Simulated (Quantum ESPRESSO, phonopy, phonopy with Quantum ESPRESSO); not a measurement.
# Grüneisen parameters and expansion of ZrO2 (Fm-3m), part 8 of 8

Wanted: mode Grüneisen parameters of ZrO2 and a free-energy fit over volumes.

Quantum ESPRESSO 7.5; DFT LDA, scalar-relativistic, plane waves, GBRV ultrasoft pseudopotentials.

So far. Step 20 (Phonons, V/V0 1.03): The time given is that of the 2 pw.x runs on displaced cells behind this step. Step 21 (Self-consistent run, V/V0 0.97): The run ends at a pressure of 8.83 GPa.

The database entry behind the starting cell differs from later determinations by our own check (about 0.5 % short), so it need not match the best structure at ambient conditions.

## (22) Zone-centre response

In a polar crystal the Born charges and ε∞ give the long-range dipole term that a finite supercell misses. They are those of this k-mesh and were not tested on a denser one; where the gap is small they converge slowly, and the LO modes with them.

File ph.in:

```
phonons
&INPUTPH
  prefix = 'x'
  outdir = './tmp'
  fildyn = 'x.dyn'
  tr2_ph = 1.0d-18
  epsil  = .true.
/
0.000000000 0.000000000 0.000000000
```

File scf.in:

```
&CONTROL
  calculation = 'scf'
  prefix      = 'x'
  outdir      = './tmp'
  pseudo_dir  = './pseudo'
  tprnfor     = .true.
  tstress     = .true.
/
&SYSTEM
  ibrav       = 0
  nat         = 3
  ntyp        = 2
  ecutwfc     = 45.0
  ecutrho     = 270.0
  occupations = 'fixed'
  nbnd        = 14
/
&ELECTRONS
  conv_thr         = 1.0d-12
  mixing_beta      = 0.7
  electron_maxstep = 100
/
ATOMIC_SPECIES
 Zr     91.2240  Zr.upf
 O      15.9990  O.upf
CELL_PARAMETERS angstrom
     0.000000000    2.488716337    2.488716337
     2.488716337    0.000000000    2.488716337
     2.488716337    2.488716337    0.000000000
ATOMIC_POSITIONS crystal
 Zr     0.000000000   0.000000000   0.000000000
 O      0.250000000   0.250000000   0.250000000
 O      0.750000000   0.750000000   0.750000000
K_POINTS automatic
 8 8 8 0 0 0
```

On the command line:

```
$ OMP_NUM_THREADS=1 mpirun -n 4 ph.x -nk 4 -in ph.in > ph.out
```

The program printed:

```text
[banner, memory and clock lines left out]
Program PHONON v.7.5

     ./tmp/x.save/

     IMPORTANT: XC functional enforced from input :
     Exchange-correlation= PZ
                           (   1   1   0   0   0   0   0)
     Any further DFT definition will be discarded
     Please, verify this is what you really want

     G-vector sticks info

     Check: negative core charge=   -0.000003

     negative rho (up, down):  6.422E-02 0.000E+00
     Reading collected, re-writing distributed wavefunctions in ./tmp/

     Number and degeneracy of irreps per q-point
[...]
freq (    1) =      -0.194628 [THz] =      -6.492104 [cm-1]
     freq (    2) =      -0.194628 [THz] =      -6.492104 [cm-1]
     freq (    3) =      -0.194628 [THz] =      -6.492104 [cm-1]
[...]
freq (    8) =      18.261730 [THz] =     609.145739 [cm-1]
     freq (    9) =      18.261730 [THz] =     609.145739 [cm-1]
 **************************************************************************

     Mode symmetry, O_h (m-3m)  point group:

     freq (   1-   3) =         -6.5  [cm-1]   --> T_1u G_15  G_4- I
     freq (   4-   6) =        298.4  [cm-1]   --> T_1u G_15  G_4- I
     freq (   7-   9) =        609.1  [cm-1]   --> T_2g G_25' G_5+ R
```

Elapsed: 72 s, on 4 MPI ranks of Arm Neoverse V2, shared host.

The Born charges sum to zero within 0.0038 e; the rest is removed before use. Acoustic frequencies in this log differ from zero by the error of the sum rule, which ph.x does not impose.

## (23) A displaced supercell

One atom (for the harmonic constants) or a pair of atoms (for the cubic ones) is moved by a few hundredths of an ångström; the forces on all atoms give a column of force constants. The threshold is tight because the forces are small.

System of this step: ZrO2. The structure is orthorhombic, space group Imm2 (No. 44). The conventional cell has a = 7.039 Å, b = 9.955 Å, c = 7.039 Å, α = 90.00°, β = 90.00°, γ = 90.00°. Nearest to Zr lie 8 O at 2.14 to 2.17 Å. Nearest to Zr lie 8 O at 2.16 Å. Zr has 8 O at 2.16 Å nearest. Nearest to O lie 4 Zr at 2.14 to 2.16 Å. Farther neighbours and most contacts between anions are not listed.

File disp-00001.in:

```
&CONTROL
  calculation = 'scf'
  prefix      = 'x'
  outdir      = './tmp'
  pseudo_dir  = './pseudo'
  tprnfor     = .true.
  disk_io     = 'none'
/
&SYSTEM
  ibrav       = 0
  nat         = 24
  ntyp        = 2
  ecutwfc     = 45.0
  ecutrho     = 270.0
  occupations = 'fixed'
  nbnd        = 98
/
&ELECTRONS
  conv_thr         = 1.0d-11
  mixing_beta      = 0.7
  electron_maxstep = 100
/
ATOMIC_SPECIES
 Zr     91.2240  Zr.upf
 O      15.9990  O.upf
CELL_PARAMETERS angstrom
     0.000000000    4.977432674    4.977432674
     4.977432674    0.000000000    4.977432674
     4.977432674    4.977432674    0.000000000
ATOMIC_POSITIONS crystal
 Zr     0.002841251   0.000000000   0.000000000
 Zr     0.500000000   0.000000000   0.000000000
 Zr     0.000000000   0.500000000   0.000000000
 Zr     0.500000000   0.500000000   0.000000000
 Zr     0.000000000   0.000000000   0.500000000
 Zr     0.500000000   0.000000000   0.500000000
 Zr     0.000000000   0.500000000   0.500000000
 Zr     0.500000000   0.500000000   0.500000000
 O      0.125000000   0.125000000   0.125000000
 O      0.625000000   0.125000000   0.125000000
 O      0.125000000   0.625000000   0.125000000
 O      0.625000000   0.625000000   0.125000000
 O      0.125000000   0.125000000   0.625000000
 O      0.625000000   0.125000000   0.625000000
 O      0.125000000   0.625000000   0.625000000
 O      0.625000000   0.625000000   0.625000000
 O      0.375000000   0.375000000   0.375000000
 O      0.875000000   0.375000000   0.375000000
 O      0.375000000   0.875000000   0.375000000
 O      0.875000000   0.875000000   0.375000000
 O      0.375000000   0.375000000   0.875000000
 O      0.875000000   0.375000000   0.875000000
 O      0.375000000   0.875000000   0.875000000
 O      0.875000000   0.875000000   0.875000000
K_POINTS automatic
 3 3 3 0 0 0
```

On the command line:

```
$ OMP_NUM_THREADS=1 mpirun -n 2 pw.x -nk 2 -in disp-00001.in > disp-00001.out
```

The program printed:

```text
[banner, memory and clock lines left out]
Program PWSCF v.7.5

     Message from routine setup:
     using ibrav=0 with symmetry is DISCOURAGED, use correct ibrav instead

     G-vector sticks info

     bravais-lattice index     =            0
     lattice parameter (alat)  =      13.3021  a.u.
     unit-cell volume          =    1664.3428 (a.u.)^3
     number of atoms/cell      =           24
     number of atomic types    =            2
     number of electrons       =       192.00
[...]
atom    1 type  1   force =     0.00000000   -0.00960713   -0.00960713
     atom    2 type  1   force =    -0.00000000    0.00524565    0.00524565
     atom    3 type  1   force =     0.00257379   -0.00258780    0.00267104
[...]
atom   23 type  2   force =    -0.00004197    0.00086501    0.00086501
     atom   24 type  2   force =    -0.00015330    0.00065095    0.00065095

     Total force =     0.018315     Total SCF correction =     0.000007
     Message from routine punch:
     Nothing written, as per user request (disk_io='none')
[key lines of the parts left out:]
!    total energy              =   -1314.85774503 Ry
convergence has been achieved in  17 iterations
```

Elapsed: 3.1 min, on 2 MPI ranks.

## (24) Phonons, V/V0 0.97

This step: DFT LDA, scalar-relativistic, plane waves, GBRV ultrasoft pseudopotentials (phonopy with Quantum ESPRESSO 4.10.0 / 7.5).

Run time: 3.8 min. Hardware: 4 threads; 14 min of CPU time.

The lowest frequency on the path is -162 cm⁻¹, so the cell is unstable here and gives no valid free energy. The highest zone-centre mode (no LO–TO term) moved by +4.7 % for a volume change of -3.0 %.

The time given is that of the 2 pw.x runs on displaced cells behind this step.

## (25) Self-consistent run, V/V0 1.05

A tight ground state at this cell gives the energy of this member; its pressure is the stress at this cutoff, which can carry an offset from the finite basis.

This step: DFT LDA, scalar-relativistic, plane waves, GBRV ultrasoft pseudopotentials (Quantum ESPRESSO 7.5).

System of this step: ZrO2. It takes space group Fm-3m (No. 225, cubic). The conventional cell has a = 5.111 Å, b = 5.111 Å, c = 5.111 Å, α = 90.00°, β = 90.00°, γ = 90.00°. Nearest to Zr lie 8 O at 2.21 Å. Nearest to O lie 4 Zr at 2.21 Å. Farther neighbours and most contacts between anions are not listed.

scf.in: that of step 22 with these lines changed.

```diff
@@ -26,5 +26,5 @@
 CELL_PARAMETERS angstrom
-     0.000000000    2.488716337    2.488716337
-     2.488716337    0.000000000    2.488716337
-     2.488716337    2.488716337    0.000000000
+     0.000000000    2.555335452    2.555335452
+     2.555335452    0.000000000    2.555335452
+     2.555335452    2.555335452    0.000000000
 ATOMIC_POSITIONS crystal
```

On the command line:

```
$ OMP_NUM_THREADS=1 mpirun -n 4 pw.x -nk 4 -in scf.in > scf.out
```

The program printed:

```text
[banner, memory and clock lines left out]
Program PWSCF v.7.5

     Message from routine setup:
     using ibrav=0 with symmetry is DISCOURAGED, use correct ibrav instead

     G-vector sticks info

     bravais-lattice index     =            0
     lattice parameter (alat)  =       6.8291  a.u.
     unit-cell volume          =     225.2010 (a.u.)^3
     number of atoms/cell      =            3
     number of atomic types    =            2
     number of electrons       =        24.00
[...]
atom    3 type  2   force =    -0.00000000   -0.00000000    0.00000000

     Total force =     0.000000     Total SCF correction =     0.000000

     Computing stress (Cartesian axis) and pressure

     negative rho (up, down):  6.491E-02 0.000E+00
          total   stress  (Ry/bohr**3)                   (kbar)     P=     -118.94
[...]
0.00000000  -0.00080851   0.00000000            0.00     -118.94        0.00
   0.00000000   0.00000000  -0.00080851            0.00        0.00     -118.94

     XML data file, charge density, pseudopotentials, collected wavefunctions
[key lines of the parts left out:]
!    total energy              =    -164.35482780 Ry
convergence has been achieved in  15 iterations
```

Run time: 4.4 s. Hardware: 4 MPI ranks; 17 s of CPU time.

The run ends at a pressure of -11.89 GPa.

## (26) Born charges and dielectric tensor

In a polar crystal the Born charges and ε∞ give the long-range dipole term that a finite supercell misses. They are those of this k-mesh and were not tested on a denser one; where the gap is small they converge slowly, and the LO modes with them.

ph.in is that of step 22.

scf.in is that of step 25.

On the command line:

```
$ OMP_NUM_THREADS=1 mpirun -n 4 ph.x -nk 4 -in ph.in > ph.out
```

The program printed:

```text
[banner, memory and clock lines left out]
Program PHONON v.7.5

     ./tmp/x.save/

     IMPORTANT: XC functional enforced from input :
     Exchange-correlation= PZ
                           (   1   1   0   0   0   0   0)
     Any further DFT definition will be discarded
     Please, verify this is what you really want

     G-vector sticks info

     Check: negative core charge=   -0.000003

     negative rho (up, down):  6.491E-02 0.000E+00
     Reading collected, re-writing distributed wavefunctions in ./tmp/

     Number and degeneracy of irreps per q-point
[...]
freq (    1) =      -0.312721 [THz] =     -10.431256 [cm-1]
     freq (    2) =      -0.312721 [THz] =     -10.431256 [cm-1]
     freq (    3) =      -0.312721 [THz] =     -10.431256 [cm-1]
[...]
freq (    8) =      16.173174 [THz] =     539.479018 [cm-1]
     freq (    9) =      16.173174 [THz] =     539.479018 [cm-1]
 **************************************************************************

     Mode symmetry, O_h (m-3m)  point group:

     freq (   1-   3) =        -10.4  [cm-1]   --> T_1u G_15  G_4- I
     freq (   4-   6) =        207.6  [cm-1]   --> T_1u G_15  G_4- I
     freq (   7-   9) =        539.5  [cm-1]   --> T_2g G_25' G_5+ R
```

Run time: 76 s. Hardware: 4 MPI ranks.

ε∞:

```
5.86 0.00 0.00
0.00 5.86 0.00
0.00 0.00 5.86
```

The Born charges sum to zero within 0.0039 e; the rest is removed before use. Acoustic frequencies in this log differ from zero by the error of the sum rule, which ph.x does not impose.

## (27) A displaced supercell

One atom (for the harmonic constants) or a pair of atoms (for the cubic ones) is moved by a few hundredths of an ångström; the forces on all atoms give a column of force constants. The threshold is tight because the forces are small.

System of this step: ZrO2. It takes space group Imm2 (No. 44, orthorhombic). The conventional cell has a = 7.228 Å, b = 10.221 Å, c = 7.228 Å, α = 90.00°, β = 90.00°, γ = 90.00°. Nearest to Zr lie 8 O at 2.20 to 2.23 Å. Nearest to Zr lie 8 O at 2.21 Å. Zr has 8 O at 2.21 Å nearest. Nearest to O lie 4 Zr at 2.20 to 2.21 Å. Farther neighbours and most contacts between anions are not listed.

disp-00001.in: that of step 23 with these lines changed.

```diff
@@ -26,7 +26,7 @@
 CELL_PARAMETERS angstrom
-     0.000000000    4.977432674    4.977432674
-     4.977432674    0.000000000    4.977432674
-     4.977432674    4.977432674    0.000000000
+     0.000000000    5.110670905    5.110670905
+     5.110670905    0.000000000    5.110670905
+     5.110670905    5.110670905    0.000000000
 ATOMIC_POSITIONS crystal
- Zr     0.002841251   0.000000000   0.000000000
+ Zr     0.002767178   0.000000000   0.000000000
  Zr     0.500000000   0.000000000   0.000000000
```

On the command line:

```
$ OMP_NUM_THREADS=1 mpirun -n 2 pw.x -nk 2 -in disp-00001.in > disp-00001.out
```

The program printed:

```text
[banner, memory and clock lines left out]
Program PWSCF v.7.5

     Message from routine setup:
     using ibrav=0 with symmetry is DISCOURAGED, use correct ibrav instead

     G-vector sticks info

     bravais-lattice index     =            0
     lattice parameter (alat)  =      13.6581  a.u.
     unit-cell volume          =    1801.6082 (a.u.)^3
     number of atoms/cell      =           24
     number of atomic types    =            2
     number of electrons       =       192.00
[...]
atom    1 type  1   force =     0.00000000   -0.00675586   -0.00675586
     atom    2 type  1   force =     0.00000000    0.00470103    0.00470103
     atom    3 type  1   force =     0.00230041   -0.00237125    0.00239998
[...]
atom   23 type  2   force =     0.00065396    0.00020845    0.00020845
     atom   24 type  2   force =    -0.00078946    0.00004336    0.00004336

     Total force =     0.014613     Total SCF correction =     0.000007
     Message from routine punch:
     Nothing written, as per user request (disk_io='none')
[key lines of the parts left out:]
!    total energy              =   -1314.83842807 Ry
convergence has been achieved in  17 iterations
```

The job ended after 3.4 min (2 MPI ranks; 6.7 min of CPU time).

## (28) Phonons, V/V0 1.05

This step: DFT LDA, scalar-relativistic, plane waves, GBRV ultrasoft pseudopotentials (phonopy with Quantum ESPRESSO 4.10.0 / 7.5).

It took 4.2 min on 4 threads; 15 min of CPU time.

Phonopy, LO-TO term from ph.x's tensors. Phonon branches along the path, in cm⁻¹:

```
    point  branch 1  branch 2  branch 3  branch 4  branch 5  branch 6  branch 7  branch 8  branch 9
        Γ         0         0         0       208       208       540       540       540       626
  halfway        81        81       247       250       250       359       538       538       640
        X      -225       108       108       275       275       340       525       525       652
  halfway      -198       110       132       281       284       332       521       529       644
        U      -101       114       176       271       310       334       507       541       622
jump to K      -101       114       176       271       310       334       507       541       622
  halfway       114       114       200       238       372       453       460       553       595
        Γ         0         0         0       208       208       540       540       540       626
  halfway        96        96       166       302       302       504       504       511       595
        L       103       103       227       369       369       476       476       490       556
  halfway       109       183       222       269       285       419       464       572       576
        W       107       133       148       238       238       436       436       592       594
  halfway      -169       108       155       247       299       346       503       546       636
        X      -225       108       108       275       275       340       525       525       652
```

The phonon branches as a text plot (rows in cm⁻¹):

```
    634 |******************        ********                 *****
    598 |                  ********        ****        *****
    561 |                  ********            ********     **
    524 |******************        **********     ***         ***
    488 |  **              *     **         **********      **
    451 |    *              **  *                 **  ******
    415 |                     **                    *****  *
    378 |                   **  *               ****        *
    342 |     **   *********                 ***    **       ****
    305 |         *     ***      **         *        *       ***
    269 |       ***********        **      *          **   ** ***
    232 |  *******         ***********  ***     ************ *
    196 |**  *             ***  *    ***     ***      ***  **
    159 |               ***   ** **         *        *  ***  *
    122 |  **      ******************      *      ***************
     86 | *  ******              ****    ***********       *
     49 | ***     *                ***  *
     13 |*                            **
    -24 |
    -60 |                                                   *
    -97 |                 *
   -133 |                *
   -170 |               *                                    *
   -207 |          *****                                      ***
         Γ           X  U|K            Γ         L        W     X
```

The lowest frequency on the path is -225 cm⁻¹, so the cell is unstable here and gives no valid free energy. The highest zone-centre mode (no LO–TO term) moved by -7.3 % for a volume change of +5.0 %.

The time given is that of the 2 pw.x runs on displaced cells behind this step.

## (29) Mode Grüneisen parameters

This step: DFT LDA, scalar-relativistic, plane waves, GBRV ultrasoft pseudopotentials (phonopy 4.10.0).

Volume series, by row:

```
 V/V0  V (Å³/atom)  pressure (GPa)  E - E0 (meV/atom)  gap (eV)  zero-point energy (meV/atom)  lowest on the path (cm⁻¹)  highest at Gamma without the LO-TO term (cm⁻¹)
 0.97        10.28           8.828              8.912     3.427                             -                     -162.1                                           609.4
0.985        10.44            4.26              2.271     3.388                             -                     -177.5                                           595.5
    1        10.59           0.034                  0     3.349                             -                     -190.7                                             582
1.015        10.75          -3.875              1.755      3.31                             -                     -202.4                                           568.8
 1.03        10.91          -7.489              7.243     3.271                             -                     -212.8                                           556.1
 1.05        11.12          -11.89              19.91      3.22                             -                     -224.8                                           539.7
```

Table of optical frequency at Gamma without the LO-TO term by V/V0:

```
  V/V0  mode 4 (cm⁻¹)  mode 7 (cm⁻¹)
0.9700            299            609
0.9850            282            595
1.0000            265            582
1.0150            249            569
1.0300            232            556
1.0500            208            540
```

The printed pressures lie 0.14 GPa below −dE/dV of the same runs on average, in a series that spans 21 GPa: energy and stress disagree, as they do when the basis is incomplete, so the pressures are not converged.

## (30) Results

```yaml
lowest_frequency_over_the_volumes: -225 cm⁻¹
```

In words: Imaginary modes appear at V/V0 = 0.97, 0.985, 1, 1.015, 1.03 and 1.05, so too few stable volumes remain for a free-energy fit. Mode Grüneisen parameters diverge near a vanishing branch and are not given. The printed pressures lie 0.14 GPa below −dE/dV of the same runs on average, in a series that spans 21 GPa: energy and stress disagree, as they do when the basis is incomplete, so the pressures are not converged. The starting cell comes from a crystallographic database, so the instability may belong to the level of theory or to the 0 K harmonic picture and not to the crystal. The supercell is small, so only a few wavevectors are exact. The supercell is small: only its own wavevectors are exact, and branches between them are interpolated and can be misplaced.

[Logs are printed without paths, hosts, clocks, repeated set-up lines and the standing remarks that a program may print on its own settings, such as how far it seeks lower states.]

[Hosts, paths, dates, database ids (printed as entryN), source tags and the programs' standing remarks are cut or masked in the printed files.]

[A step with changed settings may run another functional than the one named; its input shows which.]

[Of the runs on displaced cells, only some may be shown.]
